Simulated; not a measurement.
# H_i (bond centre, by O) (+1) in a 64-atom cell of LiLaO2 (P2_1/c)

Aim: the structure, spin and electronic states of H_i (bond centre, by O) in LiLaO2 (P2_1/c) with charge +1. The model is a cell of 64 host atoms with 1 H put in.

Method: plane-wave PAW DFT, PBEsol and r2SCAN; relaxation and single points of a defect supercell at fixed charge in a uniform background.

## 1. The structure

The cell holds 65 atoms: 16 Li, 16 La, 32 O and 1 H. Its edges and angles: a = 10.981 Å, b = 9.563 Å, c = 10.981 Å, α = 111.2°, β = 111.8°, γ = 111.1°. It derives from LiLaO2 (space group P2_1/c). Nearest the centre at fractional (0.382, 0.327, 0.442): H65 at 0.00 Å, Li1 at 0.95 Å, O57 at 0.96 Å, O61 at 2.49 Å, La17 at 2.55 Å, O33 at 2.57 Å, La25 at 2.74 Å, Li12 at 2.78 Å. The cell carries charge +1.

Known beforehand: the electronic dielectric constant, (4.50, 4.58, 4.51), and the static one, principal values (19.87, 20.07, 24.42), from a response run on this crystal (DFPT, PBEsol) at that run's own cell.

The cell's shortest repeat is 9.6 Å.

## 2. Relaxation, PBEsol

Each atom starts 0.05 Å or so off its site in a random direction. Forces are taken at one point at (¼, ¼, ¼). The cell holds 1 electron fewer than the neutral one, with a uniform background that keeps it neutral on the whole.

Contents of qp1.relax/input.yaml:

```yaml
crystal:
  lattice:
    - [-7.10172383, 6.15869257, 5.67639954]
    - [4.55785073, -6.15869257, 5.72242795]
    - [7.10172383, 6.15869257, -5.67639954]
  atoms:
    - { symbol: Li, position: [0.33570452, 0.3238903, 0.34722589] }
    - { symbol: Li, position: [0.33570452, 0.8238903, 0.84722589] }
    - { symbol: Li, position: [0.83570452, 0.3238903, 0.84722589] }
    - { symbol: Li, position: [0.83570452, 0.8238903, 0.34722589] }
    - { symbol: Li, position: [0.02333559, 0.4261097, 0.26181421] }
    - { symbol: Li, position: [0.02333559, 0.9261097, 0.76181421] }
    - { symbol: Li, position: [0.52333559, 0.4261097, 0.76181421] }
    - { symbol: Li, position: [0.52333559, 0.9261097, 0.26181421] }
    - { symbol: Li, position: [0.16429548, 0.1761097, 0.65277411] }
    - { symbol: Li, position: [0.16429548, 0.6761097, 0.15277411] }
    - { symbol: Li, position: [0.66429548, 0.1761097, 0.15277411] }
    - { symbol: Li, position: [0.66429548, 0.6761097, 0.65277411] }
    - { symbol: Li, position: [0.47666441, 0.0738903, 0.73818579] }
    - { symbol: Li, position: [0.47666441, 0.5738903, 0.23818579] }
    - { symbol: Li, position: [0.97666441, 0.0738903, 0.23818579] }
    - { symbol: Li, position: [0.97666441, 0.5738903, 0.73818579] }
    - { symbol: La, position: [0.31346854, 0.49787746, 0.61403179] }
    - { symbol: La, position: [0.31346854, 0.99787746, 0.11403179] }
    - { symbol: La, position: [0.81346854, 0.49787746, 0.11403179] }
    - { symbol: La, position: [0.81346854, 0.99787746, 0.61403179] }
    - { symbol: La, position: [0.11615433, 0.25212254, 0.06559107] }
    - { symbol: La, position: [0.11615433, 0.75212254, 0.56559107] }
    - { symbol: La, position: [0.61615433, 0.25212254, 0.56559107] }
    - { symbol: La, position: [0.61615433, 0.75212254, 0.06559107] }
    - { symbol: La, position: [0.18653146, 0.00212254, 0.38596821] }
    - { symbol: La, position: [0.18653146, 0.50212254, 0.88596821] }
    - { symbol: La, position: [0.68653146, 0.00212254, 0.88596821] }
    - { symbol: La, position: [0.68653146, 0.50212254, 0.38596821] }
    - { symbol: La, position: [0.38384567, 0.24787746, 0.93440893] }
    - { symbol: La, position: [0.38384567, 0.74787746, 0.43440893] }
    - { symbol: La, position: [0.88384567, 0.24787746, 0.43440893] }
    - { symbol: La, position: [0.88384567, 0.74787746, 0.93440893] }
    - { symbol: O, position: [0.12729314, 0.05250471, 0.16469353] }
    - { symbol: O, position: [0.12729314, 0.55250471, 0.66469353] }
    - { symbol: O, position: [0.62729314, 0.05250471, 0.66469353] }
    - { symbol: O, position: [0.62729314, 0.55250471, 0.16469353] }
    - { symbol: O, position: [0.11218881, 0.19749529, 0.82478842] }
    - { symbol: O, position: [0.11218881, 0.69749529, 0.32478842] }
    - { symbol: O, position: [0.61218881, 0.19749529, 0.32478842] }
    - { symbol: O, position: [0.61218881, 0.69749529, 0.82478842] }
    - { symbol: O, position: [0.37270686, 0.44749529, 0.83530647] }
    - { symbol: O, position: [0.37270686, 0.94749529, 0.33530647] }
    - { symbol: O, position: [0.87270686, 0.44749529, 0.33530647] }
    - { symbol: O, position: [0.87270686, 0.94749529, 0.83530647] }
    - { symbol: O, position: [0.38781119, 0.30250471, 0.17521158] }
    - { symbol: O, position: [0.38781119, 0.80250471, 0.67521158] }
    - { symbol: O, position: [0.88781119, 0.30250471, 0.67521158] }
    - { symbol: O, position: [0.88781119, 0.80250471, 0.17521158] }
    - { symbol: O, position: [0.08328271, 0.18499896, 0.47130777] }
    - { symbol: O, position: [0.08328271, 0.68499896, 0.97130777] }
    - { symbol: O, position: [0.58328271, 0.18499896, 0.97130777] }
    - { symbol: O, position: [0.58328271, 0.68499896, 0.47130777] }
    - { symbol: O, position: [0.28630881, 0.06500104, 0.64828375] }
    - { symbol: O, position: [0.28630881, 0.56500104, 0.14828375] }
    - { symbol: O, position: [0.78630881, 0.06500104, 0.14828375] }
    - { symbol: O, position: [0.78630881, 0.56500104, 0.64828375] }
    - { symbol: O, position: [0.41671729, 0.31500104, 0.52869223] }
    - { symbol: O, position: [0.41671729, 0.81500104, 0.02869223] }
    - { symbol: O, position: [0.91671729, 0.31500104, 0.02869223] }
    - { symbol: O, position: [0.91671729, 0.81500104, 0.52869223] }
    - { symbol: O, position: [0.21369119, 0.43499896, 0.35171625] }
    - { symbol: O, position: [0.21369119, 0.93499896, 0.85171625] }
    - { symbol: O, position: [0.71369119, 0.43499896, 0.85171625] }
    - { symbol: O, position: [0.71369119, 0.93499896, 0.35171625] }
  supercell: [1, 1, 1]
  defects:
    - { interstitial: { symbol: H, position: [0.382164, 0.327148, 0.441644] } }
total_charge: 1
basis:
  ecutwfc: 420
  xc_grid: 2
hamiltonian:
  xc: pbesol
kpoints:
  mp_grid: { grid: [1, 1, 1], shift: [0.25, 0.25, 0.25] }
scf:
  occupations: { method: fixed }
  max_iter: 60
output:
  forces: true
  charged_corrections:
    epsilon: [4.5, 4.58, 4.51]
    static_epsilon: [[20.94, 0.0, 1.74], [0.0, 19.87, 0.0], [1.74, 0.0, 23.55]]
relax:
  f_tol: 0.02
  max_steps: 80
  random_displacement: { amplitude: 0.05, seed: 4966 }
checkpoint:
  write: "../qp1.relax.run"
  compress: false
  write_wavefunctions: true
  write_every: 100000
```

Command:

```console
$ dft run input.yaml --threads 4 --pin off --max-ram 7536MiB --backend cpu --events-out ev --progress --plain --runs-dir out
```

Numbers of over 12 decimals in the logs are rounded to 6 here.

Output:

```text
[... repeated set-up lines and file paths are left out, and long positions are rounded to six places ...]
Engine: dft, aarch64-unknown-linux-gnu
Pseudopotentials: kind: paw
Pseudopotential: Li, paw, valence charge 3, recommended cutoff 420 eV (normal), Li.paw
Pseudopotential: La, paw, valence charge 11, recommended cutoff 420 eV (normal), La.paw
Pseudopotential: O, paw, valence charge 6, recommended cutoff 420 eV (normal), O.paw
Pseudopotential: H, paw, valence charge 1, recommended cutoff 420 eV (normal), H.paw
Functional definition: PBEsol
  exchange = pbesol_x
  correlation = pbesol_c
Crystal: 65 atoms, lattice volume = 819.245 Å³
Basis set: ecut = 420 eV, 16015 PW (Γ), exchange–correlation on 150×128×150 points (8 copies of the dense FFT grid, shifted against one another)
Bands: 273, of which v1, the nominal top of the filled ones, is band 208 counted from 1 (207 counted from 0)
Symmetry: 1 space group operations
k-points: 1
Non-local potential: Li, projectors of the file, l = 0: 3, l = 1: 2, l = 2: 1
Non-local potential: La, projectors of the file, l = 0: 3, l = 1: 2, l = 2: 2, l = 3: 3
Non-local potential: O, projectors of the file, l = 0: 2, l = 1: 2, l = 2: 1
Non-local potential: H, projectors of the file, l = 0: 2, l = 1: 1
PAW form: soft (Blöchl's): semilocal exchange-correlation on the pseudo side does not see the compensation charge
PAW frozen core: La, regenerated for the run's functional, and the local potential with it (the file was generated under x = pbe(κ = 0.804, μ = 0.219515), c = pbe(β = 0.066725))
PAW frozen core: O, regenerated for the run's functional, and the local potential with it (the file was generated under x = pbe(κ = 0.804, μ = 0.219515), c = pbe(β = 0.066725))
PAW one-centre angular grid: Li, 110 points (default); XC on 64 Gauss nodes
PAW one-centre angular grid: La, 590 points (default); XC on 64 Gauss nodes
PAW one-centre angular grid: O, 110 points (default); XC on 64 Gauss nodes
PAW one-centre angular grid: H, 110 points (default); XC on 64 Gauss nodes
Initial density: superposition of atomic densities (neutral atoms scaled as one to the charged cell's electrons: chi_scale 0, normalization atom), corrected by the library's trained network
Initial wavefunctions: pseudopotential atomic-orbital guess
Functional: x = pbesol(κ = 0.804, μ = 0.123457), c = pbesol(β = 0.046)
SCF iter   1: F=—  HF=-119898.751121 eV  |F-HF|=—  |Δ(HF+E_count)|=         —  Δρ=1.21e-2  dr2=1.23e0  ethr=1.77e-3  ⟨swp⟩=6.0  Hψ=926  notcnv=0  defer=56
preconditioner: auto → Resta (q_TF=auto, 2.437 Å⁻¹)  ε∞=5.0  [insulator: Δε(μ)=3.558 eV  Ē_g=12.179 eV  n_scr=202 (ndim 8)  ℏωp=24.3 eV  f_vac=0.000  ε∞_Penn≈5.0]
SCF iter   2: F=—  HF=-119898.492390 eV  |F-HF|=—  |Δ(HF+E_count)|=   2.59e-1  Δρ=4.44e-3  dr2=1.39e-1  ethr=2.96e-4  ⟨swp⟩=4.0  Hψ=567  notcnv=0  defer=61
SCF iter   3: F=—  HF=-119898.465604 eV  |F-HF|=—  |Δ(HF+E_count)|=   2.68e-2  Δρ=1.79e-3  dr2=3.78e-2  ethr=3.35e-5  ⟨swp⟩=4.0  Hψ=431  notcnv=0  defer=63
SCF iter   4: F=—  HF=-119898.456959 eV  |F-HF|=—  |Δ(HF+E_count)|=   8.65e-3  Δρ=8.02e-4  dr2=7.33e-3  ethr=9.08e-6  ⟨swp⟩=5.0  Hψ=528  notcnv=0  defer=63
SCF iter   5: F=—  HF=-119898.455167 eV  |F-HF|=—  |Δ(HF+E_count)|=   1.79e-3  Δρ=2.24e-4  dr2=4.94e-4  ethr=1.76e-6  ⟨swp⟩=4.0  Hψ=591  notcnv=0  defer=63
SCF iter   6: F=—  HF=-119898.455123 eV  |F-HF|=—  |Δ(HF+E_count)|=   4.41e-5  Δρ=7.64e-5  dr2=4.42e-5  ethr=1.19e-7  ⟨swp⟩=3.0  Hψ=508  notcnv=0  defer=63
SCF iter   7: F=—  HF=-119898.455128 eV  |F-HF|=—  |Δ(HF+E_count)|=   4.91e-6  Δρ=5.59e-5  dr2=2.21e-5  ethr=2.40e-9  ⟨swp⟩=4.0  Hψ=901  notcnv=0
SCF iter   8: F=-119898.455125 eV  HF=-119898.455125 eV  |F-HF|=2.90e-7  |Δ(HF+E_count)|=   2.87e-6  Δρ=8.71e-6  dr2=6.42e-7  ethr=2.40e-9  ⟨swp⟩=2.0  Hψ=798  notcnv=0
SCF 1 converged in 8 iterations: F = -119898.455125 eV  dr2 = 6.42e-7
  greatest PAW one-centre occupation: 1.000 electrons in one spin orbital (limit 2), on the Li atom at site 4 (counted from 0), in its partial waves of l = 0
relax step   1: F+E_penalty+E_count = -119898.45512514 eV  Δ(F+E_penalty+E_count) = +0.000e0 eV  max|allowed force component| = 8.979e0 eV/Å  Δτ_max = 0.0000 Å  (8 SCF iters, dr2 threshold 1.00e-5 eV, accepted)
[... the SCF cycles and remarks between the steps are left out from here to the last step ...]
relax step   2: F+E_penalty+E_count = -119900.30478288 eV  Δ(F+E_penalty+E_count) = -1.850e0 eV  max|allowed force component| = 5.445e0 eV/Å  Δτ_max = 0.1949 Å  (6 SCF iters, dr2 threshold 1.00e-4 eV, accepted)
relax step   3: F+E_penalty+E_count = -119901.08031637 eV  Δ(F+E_penalty+E_count) = -7.755e-1 eV  max|allowed force component| = 3.659e0 eV/Å  Δτ_max = 0.2000 Å  (6 SCF iters, dr2 threshold 1.00e-4 eV, accepted)
relax step   4: F+E_penalty+E_count = -119901.55621508 eV  Δ(F+E_penalty+E_count) = -4.759e-1 eV  max|allowed force component| = 2.375e0 eV/Å  Δτ_max = 0.2000 Å  (5 SCF iters, dr2 threshold 1.00e-4 eV, accepted)
relax step   5: F+E_penalty+E_count = -119901.92569628 eV  Δ(F+E_penalty+E_count) = -3.695e-1 eV  max|allowed force component| = 1.791e0 eV/Å  Δτ_max = 0.1948 Å  (6 SCF iters, dr2 threshold 1.00e-4 eV, accepted)
relax step   6: F+E_penalty+E_count = -119902.16202462 eV  Δ(F+E_penalty+E_count) = -2.363e-1 eV  max|allowed force component| = 1.314e0 eV/Å  Δτ_max = 0.2000 Å  (5 SCF iters, dr2 threshold 1.00e-4 eV, accepted)
relax step   7: F+E_penalty+E_count = -119902.40945606 eV  Δ(F+E_penalty+E_count) = -2.474e-1 eV  max|allowed force component| = 9.667e-1 eV/Å  Δτ_max = 0.2000 Å  (6 SCF iters, dr2 threshold 1.00e-4 eV, accepted)
relax step   8: F+E_penalty+E_count = -119902.58695859 eV  Δ(F+E_penalty+E_count) = -1.775e-1 eV  max|allowed force component| = 6.630e-1 eV/Å  Δτ_max = 0.2000 Å  (6 SCF iters, dr2 threshold 1.00e-4 eV, accepted)
relax step   9: F+E_penalty+E_count = -119902.67335440 eV  Δ(F+E_penalty+E_count) = -8.640e-2 eV  max|allowed force component| = 5.509e-1 eV/Å  Δτ_max = 0.2000 Å  (6 SCF iters, dr2 threshold 1.00e-4 eV, accepted)
relax step  10: F+E_penalty+E_count = -119902.75492394 eV  Δ(F+E_penalty+E_count) = -8.157e-2 eV  max|allowed force component| = 4.433e-1 eV/Å  Δτ_max = 0.2000 Å  (6 SCF iters, dr2 threshold 1.00e-4 eV, accepted)
relax step  11: F+E_penalty+E_count = -119902.79264109 eV  Δ(F+E_penalty+E_count) = -3.772e-2 eV  max|allowed force component| = 1.405e-1 eV/Å  Δτ_max = 0.1565 Å  (6 SCF iters, dr2 threshold 1.00e-4 eV, accepted)
relax step  12: F+E_penalty+E_count = -119902.80146638 eV  Δ(F+E_penalty+E_count) = -8.825e-3 eV  max|allowed force component| = 1.298e0 eV/Å  Δτ_max = 0.1953 Å  (8 SCF iters, dr2 threshold 1.98e-6 eV, accepted)
relax step  13: F+E_penalty+E_count = -119902.86249248 eV  Δ(F+E_penalty+E_count) = -6.103e-2 eV  max|allowed force component| = 4.318e-1 eV/Å  Δτ_max = 0.1918 Å  (6 SCF iters, dr2 threshold 1.00e-4 eV, accepted)
relax step  14: F+E_penalty+E_count = -119902.87882012 eV  Δ(F+E_penalty+E_count) = -1.633e-2 eV  max|allowed force component| = 9.074e-2 eV/Å  Δτ_max = 0.0655 Å  (6 SCF iters, dr2 threshold 2.06e-5 eV, accepted)
relax step  15: F+E_penalty+E_count = -119902.87816398 eV  Δ(F+E_penalty+E_count) = +6.561e-4 eV  max|allowed force component| = 8.153e-2 eV/Å  Δτ_max = 0.0176 Å  (6 SCF iters, dr2 threshold 5.15e-7 eV, rejected (line search))
SCF iter   1: F=—  HF=-119902.881593 eV  |F-HF|=—  |Δ(HF+E_count)|=         —  Δρ=6.11e-4  dr2=2.93e-3  ethr=6.05e-6  ⟨swp⟩=5.0  Hψ=520  notcnv=0  defer=63
SCF iter   2: F=—  HF=-119902.881011 eV  |F-HF|=—  |Δ(HF+E_count)|=   5.81e-4  Δρ=2.94e-4  dr2=5.54e-4  ethr=7.04e-7  ⟨swp⟩=2.0  Hψ=459  notcnv=0  defer=63
SCF iter   3: F=—  HF=-119902.880913 eV  |F-HF|=—  |Δ(HF+E_count)|=   9.80e-5  Δρ=1.49e-4  dr2=1.85e-4  ethr=1.33e-7  ⟨swp⟩=2.0  Hψ=392  notcnv=0  defer=57
SCF iter   4: F=—  HF=-119902.880898 eV  |F-HF|=—  |Δ(HF+E_count)|=   1.52e-5  Δρ=3.20e-5  dr2=9.02e-6  ethr=4.44e-8  ⟨swp⟩=2.0  Hψ=323  notcnv=0  defer=57
SCF iter   5: F=—  HF=-119902.880982 eV  |F-HF|=—  |Δ(HF+E_count)|=   8.35e-5  Δρ=1.98e-5  dr2=2.78e-6  ethr=2.17e-9  ⟨swp⟩=3.0  Hψ=505  notcnv=0  defer=57
SCF iter   6: F=—  HF=-119902.880981 eV  |F-HF|=—  |Δ(HF+E_count)|=   4.75e-7  Δρ=5.00e-6  dr2=1.63e-7  ethr=6.67e-10  ⟨swp⟩=3.0  Hψ=393  notcnv=0  defer=57
SCF iter   7: F=-119902.880981 eV  HF=-119902.880981 eV  |F-HF|=7.44e-8  |Δ(HF+E_count)|=   7.61e-8  Δρ=3.70e-6  dr2=9.54e-8  ethr=2.40e-11  ⟨swp⟩=5.0  Hψ=935  notcnv=0
SCF 16 converged in 7 iterations: F = -119902.880981 eV  dr2 = 9.54e-8
relax step  16: F+E_penalty+E_count = -119902.88098108 eV  Δ(F+E_penalty+E_count) = -2.161e-3 eV  max|allowed force component| = 1.656e-2 eV/Å  Δτ_max = 0.0086 Å  (7 SCF iters, accepted)
NSCF: frozen V_eff on 1 k-points
the band table was solved once a step of the walk had ended and its energy, with any forces and stress, was formed, with the checks that follow a solve (1394 applications of the Hamiltonian). They found nothing against the state; [...]
SCF converged after 7 iterations
Free energy (F): -119902.880981 eV
Harris-Foulkes:  -119902.880981 eV  (|F-HF|=7.44e-8)
Internal energy: -119902.880981 eV  (E = F + TS)
E sigma→0 (E₀):  -119902.880981 eV
Fermi energy:    8.582630 eV
--- Per-component energies (eV) ---
  E_band       = -1267.598670
  E_kinetic    = 9072.403026
  E_local      = -16033.386929  (includes V_loc(G=0)·N_el)
  E_nonlocal   = 2583.579545
  E_hartree    = 5558.128980
  E_xc         = -4760.424489
  E_vxc        = -5628.149568  (∫ρ·V_xc dr)
  E_paw        = -90454.657297  (= ΣΔE_a)
  E_vpaw       = -2378.378421  (= ΣTr[D̂ρ^β])
  E_aug_tail   = 0.076353  (compensation charges beyond the density's cutoff)
  E_ewald      = -25872.441536
  E_core_change = 3.841364  (= ΣΔE_core)
  E_smearing   = -0.000000  (= −TS)
  E_closure    = -0.000000  (closes the sum)
  E_deformation_potential = 20.660181  (in the stress; not in F)
  Σ components = -119902.880981   (vs F -119902.880981, Δ=0.00e0)
--- Forces (eV/Å), atoms counted from 1 ---
  atom   1  Li    -0.00090553    -0.00375302    -0.00889351
  atom   2  Li     0.00354496     0.00062587     0.00101211
  [... 4 atoms left out ...]
  atom   7  Li    -0.00365878    -0.00555682     0.00220649
  [... 4 atoms left out ...]
  atom  12  Li     0.00061444     0.00321021     0.00326676
  [... 4 atoms left out ...]
  atom  17  La     0.00263648    -0.00973278    -0.00054142
  [... 7 atoms left out ...]
  atom  25  La     0.00245075     0.00384021    -0.00603970
  [... 7 atoms left out ...]
  atom  33  O     -0.00268856    -0.00267014    -0.00145200
  [... 11 atoms left out ...]
  atom  45  O      0.00233957     0.00290464     0.00081813
  [... 11 atoms left out ...]
  atom  57  O     -0.00312783    -0.00597097     0.00172204
  [... 3 atoms left out ...]
  atom  61  O     -0.00184095    -0.00385974     0.00049738
  [... 3 atoms left out ...]
  atom  65  H      0.01655890     0.01633555     0.00260806
  max |Σ_I F_I| component: 1.96e-5 eV/Å
--- Charged-cell corrections in eV (Makov–Payne, q = +1.000 e, ε = [[20.940, 0.000, 1.740], [0.000, 19.870, 0.000], [1.740, 0.000, 23.550]]) ---
  F (periodic)     = -119902.880981  (uncorrected; the corrections below are reported, never added to it)
  E_corr1          = +0.103348  (monopole, q²α_M/2ε̄L, of the cell on which ε is isotropic)
  F Makov-Payne    = -119902.777633  (F + E_corr1; no measured alignment; for a localised charge, not one spread in a band: unchecked)
  no potential alignment in this run, which stands beside a crystal: run the host's input off dft write-host-input, and read the two finished runs by dft place-levels (neither reads a slab, a wire or a sheet, whose cell leaves a vacuum)
--- Band table (eV) ---
  k-point 0: bands = ["-34.1576", "-34.1295", "-33.9708", "-33.9252", [... 265 left out ...] "14.0712", "14.0758", "14.0908", "14.0951"]
--- Relaxed structure (16 steps of the walk, 15 accepted, 0 SCFs on fresh bases) ---
  F+E_penalty+E_count = -119902.88098108 eV   max|allowed force component| = 1.656e-2 eV/Å
  atoms:
    - { symbol: Li, position: [0.339750, 0.334833, 0.347901] }
    - { symbol: Li, position: [0.346373, 0.843821, 0.853613] }
    [... 4 atoms left out ...]
    - { symbol: Li, position: [0.476224, 0.349031, 0.746138] }
    [... 4 atoms left out ...]
    - { symbol: Li, position: [0.681198, 0.698459, 0.656067] }
    [... 4 atoms left out ...]
    - { symbol: La, position: [0.305700, 0.505822, 0.616647] }
    [... 7 atoms left out ...]
    - { symbol: La, position: [0.176296, -0.008837, 0.377247] }
    [... 7 atoms left out ...]
    - { symbol: O, position: [0.126953, 0.050741, 0.167014] }
    [... 11 atoms left out ...]
    - { symbol: O, position: [0.385536, 0.299095, 0.175713] }
    [... 11 atoms left out ...]
    - { symbol: O, position: [0.430386, 0.335780, 0.539388] }
    [... 3 atoms left out ...]
    - { symbol: O, position: [0.214033, 0.436985, 0.352792] }
    [... 3 atoms left out ...]
    - { symbol: H, position: [0.521136, 0.465871, 0.634155] }
```

Run time: 3.2 min. Hardware: 4 threads of Arm Neoverse V1, shared host; peak memory 1.6 GiB.

Step by step:

| step | energy less that of the first step (eV) | largest force component (eV/Å) |
| --- | --- | --- |
| 1 | 0.0000 | 8.9794 |
| 2 | -1.8497 | 5.4450 |
| 3 | -2.6252 | 3.6592 |
| 4 | -3.1011 | 2.3753 |
| 5 | -3.4706 | 1.7915 |
| 6 | -3.7069 | 1.3142 |
| 7 | -3.9543 | 0.9667 |
| 8 | -4.1318 | 0.6630 |
| 9 | -4.2182 | 0.5509 |
| 10 | -4.2998 | 0.4433 |
| 11 | -4.3375 | 0.1405 |
| 12 | -4.3463 | 1.2982 |
| 13 | -4.4074 | 0.4318 |
| 14 | -4.4237 | 0.0907 |
| 15 | -4.4230 | 0.0815 |
| 16 | -4.4259 | 0.0166 |

Relaxation step 15 was tried and not accepted.

The atoms that moved most (Å, from the sites as typed, ahead of the random displacement, the mean shift of all atoms taken out):

| atom | dx | dy | dz | length |
| --- | --- | --- | --- | --- |
| H65 | 1.012 | 1.184 | 0.493 | 1.634 |
| Li7 | -0.129 | 0.085 | -0.616 | 0.635 |
| Li12 | 0.004 | -0.016 | 0.209 | 0.209 |
| O40 | -0.153 | -0.131 | 0.031 | 0.204 |
| O53 | 0.009 | -0.022 | 0.159 | 0.161 |
| O57 | 0.073 | 0.019 | 0.139 | 0.158 |
| Li2 | 0.060 | -0.021 | 0.142 | 0.155 |
| La17 | 0.109 | -0.084 | -0.010 | 0.138 |

The largest force component ends at 0.0166 eV/Å, within the tolerance of 0.02 eV/Å. The energy fell by 4.43 eV, counted from the randomly displaced start.

Neighbours of H65 at the end:

| atom | distance (Å) |
| --- | --- |
| O57 | 1.012 |
| O40 | 1.802 |
| Li7 | 2.013 |
| Li12 | 2.139 |
| Li1 | 2.474 |
| La17 | 2.479 |
| O56 | 2.600 |
| O63 | 2.704 |
| La23 | 2.738 |

[end of part 1 of 2]

[Logs are printed without paths, hosts, clocks, repeated set-up lines and the standing remarks that a program may print on its own settings, such as how far it seeks lower states.]

[Hosts, paths, dates, database ids (printed as entryN), source tags and the programs' standing remarks are cut or masked in the printed files.]

[A defect's name tells the site on which it was built; relaxed atoms can leave that site.]

[For some hosts the program warned that the k-mesh of the response run may be too coarse for force constants and the static dielectric constant; such warnings are not shown here.]
